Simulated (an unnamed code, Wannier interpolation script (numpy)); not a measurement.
# ZrNb: cost and accuracy of the Hall conductivities, part 2 of 2

Cheaper and tighter settings are run for ZrNb. Which results move, and what do they cost?

unnamed code; PBE, plane waves, spinors with spin–orbit coupling; Wannier interpolation.

So far, spin Hall conductivity: step 4 (Berry-phase sums) -39; step 7 (interpolation on dense meshes) -30.

### 8. Self-consistent run, the unnamed code

Level of this step: PBE plane-wave DFT on spinors with spin-orbit coupling, PAW potentials (unnamed code).

The chain is run anew with the self-consistent mesh, the Wannier mesh and the top of the frozen window raised together, so their effects aren't told apart.

Contents of input.yaml:

```yaml
crystal:
  lattice:
    - [1.720188, -2.439556, 0.0]
    - [1.720188, 2.439556, 0.0]
    - [0.0, 0.0, 4.869488]
  atoms:
    - { symbol: Zr, position: [0.5, 0.5, 0.5] }
    - { symbol: Nb, position: [0.0, 0.0, 0.0] }
kpoints:
  mp_grid: { grid: [9, 9, 6] }
  band_path:
    path:
      - [0.0, 0.0, 0.0]
      - [-0.5, 0.5, 0.0]
      - [-0.3742997492, 0.6257002508, 0.0]
      - [0.3742997492, 0.3742997492, 0.0]
      - [0.0, 0.0, 0.0]
      - [0.0, 0.0, 0.5]
    npoints: 15
scf:
  occupations: { method: fermi_dirac, width: 0.05 }
  n_extra_bands: 29
  max_iter: 120
hamiltonian:
  xc: pbe
magnetization:
  noncollinear: true
  spin_orbit: true
output:
  write_bands: true
  eigenvalues: true
checkpoint:
  write: ck
```

Run with:

```bash
> dft run input.yaml --threads 4 --pin off --max-ram 9216MiB --backend cpu --events-out ev --progress --plain --runs-dir out
```

Numbers of over 12 decimals in the logs are rounded to 6 here.

The program printed:

```text
[...]
Crystal: 2 atoms, lattice volume = 40.870 Å³
Basis set: ecut = 420 eV, 773 PW (Γ)
Bands: 54, of which v1, the nominal top of the filled ones, is band 25 counted from 1 (24 counted from 0)
Symmetry: 8 space group operations + 8 with time reversal
[...]
k-points: 100 of 486
Projection manifold: j_resolved (fully-relativistic pseudo-atomic orbitals)
[...]
k-point 0: bands = [... 21 lower, 14.4831, 16.3272, 16.3272, 16.3799, 16.3799, 16.5056, 16.5056, 17.6181, ... 25 higher]
  k-point 1: bands = [... 21 lower, 14.5768, 16.3003, 16.3003, 16.3442, 16.3442, 16.5951, 16.5951, 17.0270, ... 25 higher]
  k-point 2: bands = [... 21 lower, 14.8294, 15.8692, 15.8692, 15.9578, 15.9578, 16.3581, 16.3581, 17.2608, ... 25 higher]
  k-point 99: bands = [... 21 lower, 14.1251, 14.3057, 14.3057, 16.3987, 16.3987, 17.0556, 17.0556, 17.2188, ... 25 higher]
[key lines of the parts left out:]
SCF converged after 9 iterations
Magnetization: |M| = 0.0000 μB,  M = (+0.0000, +0.0000, +0.0000) μB
Free energy (F): -8737.758709 eV
Fermi energy:    15.647488 eV
```

The job ended after 9.4 s (4 threads of Intel Xeon Platinum 8488C (Sapphire Rapids), shared host; peak memory 0.79 GiB).

Read from the output:

| Quantity | Value |
| --- | --- |
| Fermi energy | 15.65 eV |

The run, held to time reversal, converged; its Fermi energy lies at 15.65 eV on this program's zero.

Against the run before, the free energy moves by -17 meV an atom.

### 9. Overlaps and projections

The Wannier step is made anew for this run.

Trial orbitals: Zr 5s, Zr 5p, Zr 4d, Nb 5s, Nb 5p and Nb 4d (36 spinor functions). The windows are counted from the Fermi energy of the run before: outer to 33.3 eV above it, frozen to 4.0 eV.

input.yaml, the sections that differ from step 8:

```yaml
kpoints:
  mp_grid: { grid: [9, 9, 6] }
checkpoint:
  read: ck
output:
  wannier:
    kmesh: [6, 6, 4]
    projections:
      - { species: Zr, l: s, shell: 5 }
      - { species: Zr, l: p, shell: 5 }
      - { species: Zr, l: d, shell: 4 }
      - { species: Nb, l: s, shell: 5 }
      - { species: Nb, l: p, shell: 5 }
      - { species: Nb, l: d, shell: 4 }
    seedname: w
    disentanglement: { window: [9.89, 48.93], frozen_window: [9.89, 19.65] }
# crystal, scf, hamiltonian, magnetization: as in step 8
```

The program printed:

```text
[...]
Crystal: 2 atoms, lattice volume = 40.870 Å³
Basis set: ecut = 420 eV, 773 PW (Γ)
Bands: 54, of which v1, the nominal top of the filled ones, is band 25 counted from 1 (24 counted from 0)
Symmetry: 8 space group operations + 8 with time reversal
[...]
k-points: 100 of 486
Projection manifold: j_resolved (fully-relativistic pseudo-atomic orbitals)
[...]
k-point 0: bands = [... 21 lower, 14.4831, 16.3272, 16.3272, 16.3799, 16.3799, 16.5056, 16.5056, 17.6180, ... 25 higher]
  k-point 1: bands = [... 21 lower, 14.5768, 16.3003, 16.3003, 16.3442, 16.3442, 16.5951, 16.5951, 17.0270, ... 25 higher]
  k-point 2: bands = [... 21 lower, 14.8294, 15.8692, 15.8692, 15.9578, 15.9578, 16.3581, 16.3581, 17.2608, ... 25 higher]
  k-point 99: bands = [... 21 lower, 14.1251, 14.3057, 14.3057, 16.3987, 16.3987, 17.0555, 17.0555, 17.2188, ... 25 higher]
[key lines of the parts left out:]
SCF converged after 3 iterations
Magnetization: |M| = 0.0000 μB,  M = (+0.0000, +0.0000, +0.0000) μB
Free energy (F): -8737.758709 eV
Fermi energy:    15.647484 eV
```

Wall time 36 s (4 threads); peak memory 1.4 GiB.

The run wrote the overlaps, projections and energies for the next step.

### 10. Sums over the zone

The script again builds its own model from the overlaps and sums it.

Contents of berry.in:

```
seed = w
model = projections
fermi_energy = 15.64749
temperature = 300
threads = 4
electrons = 9
meshes = 18 18 12  42 42 28  60 60 40
reduce_mesh = true
outer_window = 9.89 48.30
frozen_window = 9.89 19.65
subspace_iterations = 15
spread_steps = 150
start = atomic
l_leaves_out = 2 5  # p shells of the metals
broadening = 0.2
bands_file = bands.tsv
path = 0 0 0  -0.5 0.5 0  -0.37429975 0.62570025 0  0.37429975 0.37429975 0  0 0 0  0 0 0.5
check_window = 1.5
```

Run with:

```bash
> python berry.py berry.in
```

The program printed:

```text
Wannier interpolation of Berry-phase quantities

 bands 88, functions 36, k-points 144 (6 6 4), neighbours 8
 states in the outer window: 60 to 70; frozen: 12 to 22
 subspace: Omega_I = 41.7102 A^2 after 15 iterations; least singular value of the projections 4.25e-02; spread descent 49 steps; share on the trial orbitals 0.9878
 total spread 68.3841 A^2
   n      centre (A)                     spread (A^2)
   1    1.7202    0.0000    2.4347     2.1100
   2    1.7202    0.0000    2.4347     2.1100
   3    1.7202    0.0000    2.4347     2.9865
   4    1.7202    0.0000    2.4347     2.9865
   5    1.7202    0.0000    2.4347     2.9167
   6    1.7202    0.0000    2.4347     2.9167
[...]
sums are averaged over 16 operations of the point group (8 with time reversal)
 Fermi level of the model for 9 electrons at 300 K: 15.6412 eV (-6 meV from the typed one)

 bands on the path within 1.5 eV of the Fermi level: miss against the run's own, r.m.s. 17.7 meV, largest 97 meV (1038 levels)
 model ready after 26 s

 anomalous Hall conductivity at the Fermi level (S/cm)
   mesh            T = 0: yz          zx          xy    |  T: yz          zx          xy       seconds   points summed
   18   18   12          0.0         0.0         0.0  |         0.0         0.0         0.0       3.6      3888
   42   42   28          0.0         0.0         0.0  |         0.0         0.0         0.0       7.8      9216
   60   60   40          0.0         0.0         0.0  |         0.0         0.0         0.0      21.8     26784
 mesh 18 18 12: spin Hall z:xy x:yz y:zx      -8.6    -184.4    -133.5; orbital    3185.9    3332.6    3042.6; Nernst   0.000   0.000   0.000
 mesh 42 42 28: spin Hall z:xy x:yz y:zx     -16.7    -176.9      -2.2; orbital    3134.2    3352.8    2917.9; Nernst   0.000   0.000   0.000
 mesh 60 60 40: spin Hall z:xy x:yz y:zx     -24.6    -176.6     -23.1; orbital    3185.0    3364.0    2806.5; Nernst   0.000   0.000   0.000
 largest part removed by the averaging on the shifted mesh 18 18 12 (noise of model and mesh): ahc 0, shc 95, ohc 357

 at the Fermi level, T = 300 K: states below 8.999, density of states 3.886 /eV a cell
[...]
plasma energies xx yy zz (eV):    7.348    7.062    7.256
[...]
spin Hall conductivity ((hbar/e) S/cm); rows current, columns field
   x         0.0        0.0        0.0
             0.0        0.0     -176.6
             0.0      194.3        0.0
   y         0.0        0.0       27.8
             0.0        0.0        0.0
           -23.1        0.0        0.0
   z         0.0      -24.6        0.0
            24.1        0.0        0.0
             0.0        0.0        0.0
 orbital (atom-centred) Hall conductivity ((hbar/e) S/cm); rows current, columns field
   x         0.0        0.0        0.0
             0.0        0.0     3364.0
             0.0    -3776.3        0.0
   y         0.0        0.0    -3467.1
             0.0        0.0        0.0
          2806.5        0.0        0.0
   z         0.0     3185.0        0.0
         -5011.9        0.0        0.0
             0.0        0.0        0.0
[...]
done after 59 s
```

It took 60 s on 4 threads; peak memory 0.71 GiB.

The model follows the run's bands within 1.5 eV of the Fermi energy to 18 meV r.m.s. and 97 meV at worst, inside the 50 and 400 meV that were set as limits.

On the meshes from coarse to fine the spin Hall component z:xy at 300 K reads -9, -17 and -25 (hbar/e) S/cm. The value is small, and the last step changes it by about 8.

### 11. Side by side

| run | spin Hall conductivity ((hbar/e) S/cm) | miss along the path near the Fermi energy, r.m.s. (eV) | core-minutes |
| --- | --- | --- | --- |
| 420 eV, SCF 6×6×4, Wannier 4×4×3 | -39 | 0.0488 | 4.1 |
| 420 eV, SCF 7×7×5, Wannier 5×5×3 | -30 | 0.0275 | 6.1 |
| 420 eV, SCF 9×9×6, Wannier 6×6×4 | -25 | 0.0177 | 7.0 |

The runs together, line y:zx. Spin Hall conductivity, y:zx against shift of the Fermi energy, zero at the neutral filling; values in (hbar/e) S/cm:

| shift of the Fermi energy (eV) | 420 eV, SCF 6×6×4, Wannier 4×4×3 | 420 eV, SCF 7×7×5, Wannier 5×5×3 | 420 eV, SCF 9×9×6, Wannier 6×6×4 |
| --- | --- | --- | --- |
| -1.50 | 317 | 298 | 288 |
| -1.40 | 332 | 242 | 240 |
| -1.30 | 280 | 253 | 230 |
| -1.20 | 391 | 396 | 358 |
| -1.10 | 413 | 370 | 486 |
| -1.00 | 270 | 177 | 215 |
| -0.90 | -9.5 | 101 | -9.5 |
| -0.80 | -175 | -9.9 | -97.5 |
| -0.65 | -380 | -220 | -293 |
| -0.55 | -369 | -311 | -363 |
| -0.45 | -330 | -375 | -332 |
| -0.35 | -327 | -401 | -347 |
| -0.25 | -412 | -562 | -516 |
| -0.15 | -312 | -357 | -402 |
| -0.05 | -86.3 | -68.5 | -68.4 |
| 0.00 | -31.5 | 11.2 | -23.1 |
| 0.05 | 28.8 | 59.7 | 17 |
| 0.15 | 212 | 39.9 | 115 |
| 0.25 | 29.7 | 3.9 | 0.6 |
| 0.35 | -31.1 | -38 | -53.7 |
| 0.45 | -58.6 | -61.3 | -83.7 |
| 0.55 | -101 | -97.1 | -122 |
| 0.65 | -253 | -232 | -246 |
| 0.80 | -388 | -448 | -440 |
| 0.90 | -511 | -502 | -495 |
| 1.00 | -408 | -425 | -401 |
| 1.10 | -285 | -320 | -316 |
| 1.20 | -271 | -241 | -226 |
| 1.30 | -193 | -192 | -180 |
| 1.40 | -163 | -180 | -170 |
| 1.50 | -143 | -159 | -154 |

### 12. Summary of results

```
spin Hall conductivity z:xy, 420 eV, SCF 6×6×4, Wannier 4×4×3 : -39 (hbar/e) S/cm, in doubt
spin Hall conductivity z:xy, 420 eV, SCF 7×7×5, Wannier 5×5×3 : -30 (hbar/e) S/cm, in doubt
spin Hall conductivity z:xy, 420 eV, SCF 9×9×6, Wannier 6×6×4 : -25 (hbar/e) S/cm, in doubt
```

From the first to the last of the runs compared the spin Hall conductivity goes from -39 to -25 (hbar/e) S/cm, at 1.7 times the cost; the last two runs differ by about 5, less than the last mesh step of their own sums (9.1), so at the Fermi energy no effect of these settings is shown. In doubt for 420 eV, SCF 6×6×4, Wannier 4×4×3: the spin Hall value (on the coarsest mesh the averaging over the point group removed a part that isn't small against it). In doubt for 420 eV, SCF 7×7×5, Wannier 5×5×3: the spin Hall value (not converged in the mesh; on the coarsest mesh the averaging over the point group removed a part that isn't small against it). In doubt for 420 eV, SCF 9×9×6, Wannier 6×6×4: the spin Hall value (not converged in the mesh; on the coarsest mesh the averaging over the point group removed a part that isn't small against it). Some of the Wannier steps also ran the program's own minimisation, which adds to their cost and isn't used in the sums. Only the intrinsic part is computed; wherever there are carriers, scattering adds side-jump and skew parts of either sign. The cell comes from a database of computed structures and need not be a phase that has been made.

[Logs and program files are shortened in this print: banners, set-up blocks, solver, clock and traceback lines can be left out without a mark of their own.]

[Logs are printed without paths, hosts, clocks, repeated set-up lines and the standing remarks that a program may print on its own settings, such as how far it seeks lower states.]

[Hosts, paths, dates, database ids (printed as entryN), source tags and the programs' standing remarks are cut or masked in the printed files.]

[Where a cell is said to come from a database of computed structures, the database is the Materials Project.]

[Lattice constants of own cells that a recipe calls measured were typed without a cited source.]
